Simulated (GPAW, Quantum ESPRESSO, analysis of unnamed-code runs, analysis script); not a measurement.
# Where V_Li puts its levels in LiCl (Fm-3m) (GPAW)

At which Fermi levels does V_Li in LiCl (Fm-3m) change its charge? Model: a cell of 54 host atoms with 1 Li taken out.

Calculated with GPAW 26.7.0; GPAW plane-wave PAW DFT, PBEsol.

### 1. Starting point

The cell holds 53 atoms: 26 Li and 27 Cl. Its edges and angles: a = 10.740 Å, b = 10.740 Å, c = 10.740 Å, α = 60.0°, β = 60.0°, γ = 60.0°. It derives from LiCl (space group Fm-3m). Nearest the centre at fractional (0.667, 0.667, 0.333): Cl46 at 2.53 Å, Cl34 at 2.53 Å, Cl50 at 2.53 Å, Cl28 at 2.53 Å, Cl44 at 2.53 Å, Cl32 at 2.53 Å, Li45 at 3.58 Å, Li47 at 3.58 Å.

Coordinates:

```xyz
53
Lattice="0.0000 7.5947 7.5947 7.5947 0.0000 7.5947 7.5947 7.5947 0.0000" Properties=species:S:1:pos:R:3 pbc="T T T"
Li    0.0000    0.0000    0.0000
Cl    2.5316    2.5316    2.5316
Li    2.5316    2.5316    0.0000
Cl    5.0631    5.0631    2.5316
Li    5.0631    5.0631    0.0000
Cl    7.5947    7.5947    2.5316
Li    2.5316    0.0000    2.5316
Cl    5.0631    2.5316    5.0631
Li    5.0631    2.5316    2.5316
Cl    7.5947    5.0631    5.0631
Li    7.5947    5.0631    2.5316
Cl   10.1262    7.5947    5.0631
Li    5.0631    0.0000    5.0631
Cl    7.5947    2.5316    7.5947
Li    7.5947    2.5316    5.0631
Cl   10.1262    5.0631    7.5947
Li   10.1262    5.0631    5.0631
Cl   12.6578    7.5947    7.5947
Li    0.0000    2.5316    2.5316
Cl    2.5316    5.0631    5.0631
Li    2.5316    5.0631    2.5316
Cl    5.0631    7.5947    5.0631
Li    5.0631    7.5947    2.5316
Cl    7.5947   10.1262    5.0631
Li    2.5316    2.5316    5.0631
Cl    5.0631    5.0631    7.5947
Li    5.0631    5.0631    5.0631
Cl    7.5947    7.5947    7.5947
Li    7.5947    7.5947    5.0631
Cl   10.1262   10.1262    7.5947
Li    5.0631    2.5316    7.5947
Cl    7.5947    5.0631   10.1262
Li    7.5947    5.0631    7.5947
Cl   10.1262    7.5947   10.1262
Li   10.1262    7.5947    7.5947
Cl   12.6578   10.1262   10.1262
Li    0.0000    5.0631    5.0631
Cl    2.5316    7.5947    7.5947
Li    2.5316    7.5947    5.0631
Cl    5.0631   10.1262    7.5947
Li    5.0631   10.1262    5.0631
Cl    7.5947   12.6578    7.5947
Li    2.5316    5.0631    7.5947
Cl    5.0631    7.5947   10.1262
Li    5.0631    7.5947    7.5947
Cl    7.5947   10.1262   10.1262
Li    7.5947   10.1262    7.5947
Cl   10.1262   12.6578   10.1262
Li    5.0631    5.0631   10.1262
Cl    7.5947    7.5947   12.6578
Cl   10.1262   10.1262   12.6578
Li   10.1262   10.1262   10.1262
Cl   12.6578   12.6578   12.6578
```

Screening for the image-charge correction: ε∞ = 3.07, ε0 = 11.74, from a response run on this crystal (DFPT, PBEsol, ph.x of Quantum ESPRESSO) at that run's own cell.

The cell's shortest repeat is 10.7 Å.

### 2. GPAW: the charge states

Each charge needs its own total energy at its own relaxed structure. GPAW starts from the structures that Quantum ESPRESSO relaxed in the same cell. A uniform background keeps charged cells neutral.

Method: GPAW plane-wave PAW DFT, PBEsol. One state in full; the table below says how the others differ.

run.py reads:

```python
import numpy as np
from ase.io import read, write
from ase.parallel import parprint, world
from gpaw import GPAW, PW
from gpaw import setup_paths
from ase.optimize import BFGS

setup_paths.insert(0, '.')
atoms = read('POSCAR')
calc = GPAW(mode=PW(550),
            xc='PBEsol',
            kpts=[[0.25, 0.25, 0.25]],
            charge=-1,
            occupations={'name': 'fermi-dirac', 'width': 0.001},
            nbands=116,
            convergence={'density': 1e-05, 'forces': 0.001},
            maxiter=150,
            symmetry='off',
            txt='gpaw.txt')
atoms.calc = calc
opt = BFGS(atoms, trajectory='relax.traj', logfile='-')
done = opt.run(fmax=0.02, steps=80)
parprint('Converged:', done)
energy = atoms.get_potential_energy()
forces = atoms.get_forces()
parprint(f'Energy: {energy:.6f} eV, largest force {np.linalg.norm(forces, axis=1).max():.4f} eV/A')
calc.write('gs.gpw')
write('final.xyz', atoms)
for s in range(calc.get_number_of_spins()):
    parprint('Levels (eV), spin', s, calc.get_eigenvalues(kpt=0, spin=s)[-16:].round(3))
field = calc.get_electrostatic_potential()
if world.rank == 0:
    np.save('potential.npy', field)
field = calc.get_pseudo_density()
if world.rank == 0:
    np.save('density.npy', field)
```

POSCAR reads:

```
Li Cl Li Cl Li Cl Li Cl Li Cl Li Cl Li Cl Li Cl Li Cl Li Cl Li Cl Li Cl Li Cl Li Cl Li Cl Li Cl Li Cl Li Cl Li Cl Li Cl Li Cl Li Cl Li Cl Li Cl Li Cl Li Cl
 1.0000000000000000
    -0.0000000000000000    7.5946750279111148    7.5946750279111148
     7.5946750279111148   -0.0000000000000000    7.5946750279111148
     7.5946750279111148    7.5946750279111148   -0.0000000000000000
 Li  Cl  Li  Cl  Li  Cl  Li  Cl  Li  Cl  Li  Cl  Li  Cl  Li  Cl  Li  Cl  Li  Cl  Li  Cl  Li  Cl  Li  Cl  Li  Cl  Li  Cl  Li  Cl  Li  Cl  Li  Cl  Li  Cl  Li  Cl  Li  Cl  Li  Cl  Li  Cl  Li  Cl  Li  Cl  Li  Cl 
   1   1   1   1   1   1   1   1   1   1   1   1   1   1   1   1   1   1   1   1   1   1   1   1   1   1   1   1   1   1   1   1   1   1   1   1   1   1   1   1   1   1   1   1   1   1   1   1   1   2   1   1
Direct
 -0.0016239212809144 -0.0017048597124270  0.0012177985589146
  0.1664386483949667  0.1668645539577965  0.1679081636792789
[... 10 atom lines left out ...]
 -0.0082146716974661  0.6663384786333677  0.0082680098928401
[... 1 atom line left out ...]
 -0.0083735066513777  0.6673349341540676  0.3340806422848789
[... 5 atom lines left out ...]
  0.3410705745411246 -0.0082147645395483  0.3344020079668998
[... 6 atom lines left out ...]
  0.4938835063942954  0.4954501883235388  0.5053407998445929
[... 3 atom lines left out ...]
  0.4939327861095824  0.8388681977599416  0.1611444914341378
[... 1 atom line left out ...]
  0.4950744094174517  0.8388821050538361  0.5052552814424827
[... 2 atom lines left out ...]
  0.6662253166280094 -0.0083862955134091  0.0079357909659291
[... 6 atom lines left out ...]
  0.8380895165600477  0.4951439512450438  0.1609336022831603
  0.6658165839580816  0.3426846195579236  0.3333120278943309
  0.8386320290075466  0.4946297973086172  0.5052133104801536
[... 3 atom lines left out ...]
  0.8386019810456825  0.8390283886735905  0.1613247758218008
[... 1 atom line left out ...]
  0.6667400460154368  0.6656483687447181  0.6593053918462100
  0.8334585959365143  0.8339267470140973  0.8323688779191056
```

Run with:

```bash
gpaw-setup -f PBEsol Cl Li
OMP_NUM_THREADS=1 mpirun -n 4 gpaw python run.py > stdout
```

The log of the run:

```text
[shortened: banners, details of potentials and solvers, and blank lines are left out]
Input parameters:
  mode=PW(ecut=550.0),
  charge=-1,
  convergence={'density': 1e-05, 'forces': 0.001},
  kpts=KPoints(kpts=array([[0.25, 0.25, 0.25]])),
  maxiter=150,
  nbands=116,
  occupations=Occupations(name='fermi-dirac', width=0.001),
  symmetry=Symmetry(point_group=False, time_reversal=False),
  xc=XC(name='PBEsol')
Atoms  # Å, Bohr magnetons
|    | symbol |         x |         y |         z |    initial magnetic moments |
|  0 |     Li | -0.003699 | -0.003084 | -0.025281 | ( 0.0000,  0.0000,  0.0000) |
[...]
Unit cell  # Å
| periodic |         x |         y |         z |   lengths |    angles |
|      yes | -0.000000 |  7.594675 |  7.594675 | 10.740492 | 60.000000 |
|      yes |  7.594675 | -0.000000 |  7.594675 | 10.740492 | 60.000000 |
|      yes |  7.594675 |  7.594675 | -0.000000 | 10.740492 | 60.000000 |
Number of symmetries: 1
|   | kind |            matrix            |
| 0 |  E   |  1, 0, 0,  0, 1, 0,  0, 0, 1 |
BZ-sampling:
  Number of BZ points: 1
  Number of IBZ points: 1
K-points  # in reciprocal-cell coordinates
|   |                                coordinates |     weight |
| 0 | (  0.25000000,   0.25000000,   0.25000000) | 1.00000000 |
Plane wave coefficients: 25681
Cutoff: 550.0 eV
Spin-components: 1 (collinear spins)
Bands:           116
Projectors:      265
Spin-degeneracy: 2
Datatype:        complex128
Density:
  Valence electrons: 215.0
  Components: 1
  Grid points: [60 60 60]
  Charge: -1.0  # |e|
Potential:
  Grid points: [60 60 60]
species:
  Li:
    valence: 1
[...]
|iter:   2| | -196.724805 | -2.13 | -1.34 |      |
|iter:   3| | -196.886798 | -2.10 | -1.37 |      |
|iter:   4| | -196.828744 | -2.41 | -1.78 |      |
[...]
|iter:   9| | -196.835967c| -7.61c| -4.27 |      |
|iter:  10| | -196.835967c| -8.14c| -4.96 |      |
|iter:  11| | -196.835967c| -8.49c| -5.51c|      |
|iter:  12| | -196.835967c| -8.87c| -5.99c|-3.59c|
Converged in 12 steps
[...]
Energy contributions relative to reference atoms: (reference = -343701.745814)
Energy contributions:
  Kinetic:         244.056899
  Coulomb:        -236.739789
  Zero:              0.760532
  External:          0.000000
  Xc:             -204.913609
  Entropy:          -0.000000
[...]
Free energy:    -196.835967
  Extrapolated:   -196.835967
[...]
Fermi level: 4.082
[...]
| band index |      eig [eV] | occ [0-2] |
|          0 |       -12.580 |     2.000 |
[...]
Gap: 6.520 eV
[...]
Forces  # eV/Ang
|        x |        y |        z |
|  0.00625 |  0.00376 | -0.00759 |  # Li   0
[...]
SCF iterations
|iter     | |      energy | eigst |  dens |force |
[...]
Converged in 8 steps
[...]
Energy contributions relative to reference atoms: (reference = -343701.745814)
Energy contributions:
  Kinetic:         244.161478
  Coulomb:        -236.823275
  Zero:              0.760429
  External:          0.000000
  Xc:             -204.935524
  Entropy:          -0.000000
[...]
Free energy:    -196.836892
  Extrapolated:   -196.836892
[...]
Fermi level: 4.082
[...]
| band index |      eig [eV] | occ [0-2] |
|          0 |       -12.578 |     2.000 |
[...]
Gap: 6.529 eV
[...]
Forces  # eV/Ang
|        x |        y |        z |
|  0.00232 | -0.00232 |  0.00915 |  # Li   0
[key lines of the parts left out:]
dipole moment: (-7.558377, -7.768709, 16.542154)  # |e|*Ang
```

Elapsed: 75 s, on 4 MPI ranks of Arm Neoverse V2, shared host; peak memory 1.7 GiB.

The runs, on 4 MPI ranks of Arm Neoverse V2, shared host:

```tsv
charge	moment held (μB)	k-points	occupations	outcome	force calls	largest force component (eV/Å)	time
−1	no spin	one point at (¼, ¼, ¼)	0.001 eV wide	converged	3	0.013	75 s
+1	no spin	one point at (¼, ¼, ¼)	0.01 eV wide	converged	1	0.013	72 s
+1	2	one point at (¼, ¼, ¼)	0.001 eV wide	converged	3	0.0060	4.5 min
0	1	one point at (¼, ¼, ¼)	0.001 eV wide	converged	6	0.013	8.8 min
```

### 3. Corrections and levels

A charged cell interacts with its periodic copies and the background. The energy of a point charge, screened by the host's static dielectric constant, removes the leading part. The potential at far atoms (Gaussian weight of 0.7 Å), less the host's and less the model's, gives a shift, which enters times the charge.

The host is the defect-free supercell at the same k-points; band edges come from the unit cell, dense mesh. Chemical potentials: Cl (Cl2 molecule) and Li (bcc), in the same program.

GPAW, by state, in eV:

```tsv
charge	moment (μB)	energy over the host, electrons at the valence top	point-charge term	shift at far sites	its spread	correction
−1	0	6.759	0.185	-0.073	0.055	0.259
+1	0	6.905	0.185	-0.204	0.014	-0.019
+1	2	6.862	0.185	-0.202	0.017	-0.017
0	1	6.798	0.000	-0.134	0.022	0.000
```

Potentials at atomic sites for charge −1, some of the atoms:

```tsv
atom	distance from the model charge, at the starting site (Å)	potential less the host's (eV)	point-charge model (eV)
Cl46	2.611	0.158	0.119
Cl34	2.614	0.158	0.118
Li45	3.485	-0.109	0.018
Li52	3.494	-0.108	0.018
Li9	3.496	-0.107	0.018
Li33	3.503	-0.109	0.017
Cl40	4.389	-0.177	-0.034
Cl20	4.393	-0.179	-0.034
Cl16	4.397	-0.179	-0.034
Li29	5.031	-0.100	-0.061
Li1	5.036	-0.099	-0.062
Cl48	5.655	-0.093	-0.059
Cl2	5.656	-0.095	-0.059
Cl38	5.657	-0.092	-0.059
Cl4	5.657	-0.097	-0.059
Li3	6.197	-0.203	-0.062
Li27	6.199	-0.206	-0.062
Li17	6.200	-0.203	-0.062
```

Levels between the charges obtained, the lowest state of each, in eV from the valence top:

```tsv
level	corrected	uncorrected
(+1/0)	-0.047	-0.064
(0/−1)	0.219	-0.039
```

Limit set by the element alone; other compounds of these elements are not counted. Chemical potentials from the elements' reference states: Cl 0.00 eV, Li -3.79 eV. Formation energy by charge state (Cl-rich; gap 6.35 eV):

```tsv
charge	at valence top (eV)	at conduction bottom (eV)	correction included (eV)
+1	1.10	7.45	-0.02
0	1.05	1.05	0.00
−1	1.27	-5.08	0.26
```

```
Fermi level (eV)  lowest formation energy (eV)
            0.00                          1.05
            0.58                          0.69
            1.15                          0.12
            1.73                         -0.46
            2.31                         -1.04
            2.88                         -1.61
            3.47                         -2.20
            4.04                         -2.77
            4.62                         -3.35
            5.20                         -3.93
            5.77                         -4.50
            6.35                         -5.08
```

Limit set by the element alone; other compounds of these elements are not counted. Chemical potentials from the elements' reference states: Li 0.00 eV, Cl -3.79 eV. Formation energies (Li-rich), with the Fermi level at the valence top and at the conduction bottom (gap 6.35 eV):

```tsv
charge	at valence top (eV)	at conduction bottom (eV)	correction included (eV)
+1	4.89	11.24	-0.02
0	4.84	4.84	0.00
−1	5.06	-1.29	0.26
```

Fermi level (eV), lowest formation energy (eV) and a bar from the least value:
```
     0.00       4.84 ##############################
     0.58       4.48 ############################
     1.15       3.91 #########################
     1.73       3.33 #######################
     2.31       2.75 ####################
     2.88       2.17 #################
     3.47       1.59 ##############
     4.04       1.02 ###########
     4.62       0.44 ########
     5.20      -0.14 ######
     5.77      -0.71 ###
     6.35      -1.29
```

### 4. Summary of results

```yaml
gap_of_the_host: 6.35 eV
formation_energy_at_charge_minus_1_fermi_level_at_the_valence_top_the_exchanged_atoms_from_their_elements: 5.06 eV
```

In words: With GPAW, V_Li has (+1/0) at -0.05 (just under the valence top) and (0/−1) at 0.22 eV from the valence top, in doubt (see the remarks), in a gap of 6.35 eV (charges −1 to +1 were run). The largest correction, 0.259 eV at charge −1, is 0.185 eV from the point charge and 0.074 eV from the shift. Of the steps between neighbouring charges, (+1/0) (-0.05 eV) lies outside the gap. Where such a step puts a carrier into a host band, it costs more at these k-points than at the band edge (no band-filling term is applied), and its value means little; where the carrier stays bound, the too small gap or a large relaxation puts the step outside. (0/−1) stands at 0.22 eV corrected and at 0.09 eV with the shift of the neutral cell alone; the second value is within 0.25 eV of a band edge or past it. The correction assumes a bound carrier. (+1/0) lies within 0.15 eV of a band edge, inside the error of the method. At charge 0 the farther half of the atoms holds 36 % of the site moments, so the unpaired carrier is spread over the cell. At this k-point the host supercell misses the unit cell's energy on a dense mesh by 0.016 eV an atom, so the levels may move on a mesh. At charge 0 and +1 the lowest empty level stands within 0.1 eV of the host's valence top or under it, so that hole isn't clearly bound. Under Cl-rich conditions the lowest formation energy of the charges run is negative for Fermi levels from 1.27 to 6.35 eV. Under Li-rich conditions the lowest formation energy of the charges run is negative for Fermi levels from 5.06 to 6.35 eV. Where the chemical potentials rest on the Cl2 molecule, as in the limit rich in that element, it is taken at 0 K, with no correction of the binding and no zero-point energy. Limits: one k-point off the zone centre stands for the whole zone; PBEsol makes the gap too small and tends to spread out bound carriers.

[Logs are printed without paths, hosts, clocks, repeated set-up lines and the standing remarks that a program may print on its own settings, such as how far it seeks lower states.]

[Hosts, paths, dates, database ids (printed as entryN), source tags and the programs' standing remarks are cut or masked in the printed files.]

[Where a table of states has a column of steps, it counts the stored structures, which are thinned; the runs took as many ionic steps or more.]

[For some hosts the program warned that the k-mesh of the response run may be too coarse for force constants and the static dielectric constant; such warnings are not shown here.]

[This study's Quantum ESPRESSO runs used version 7.5.]
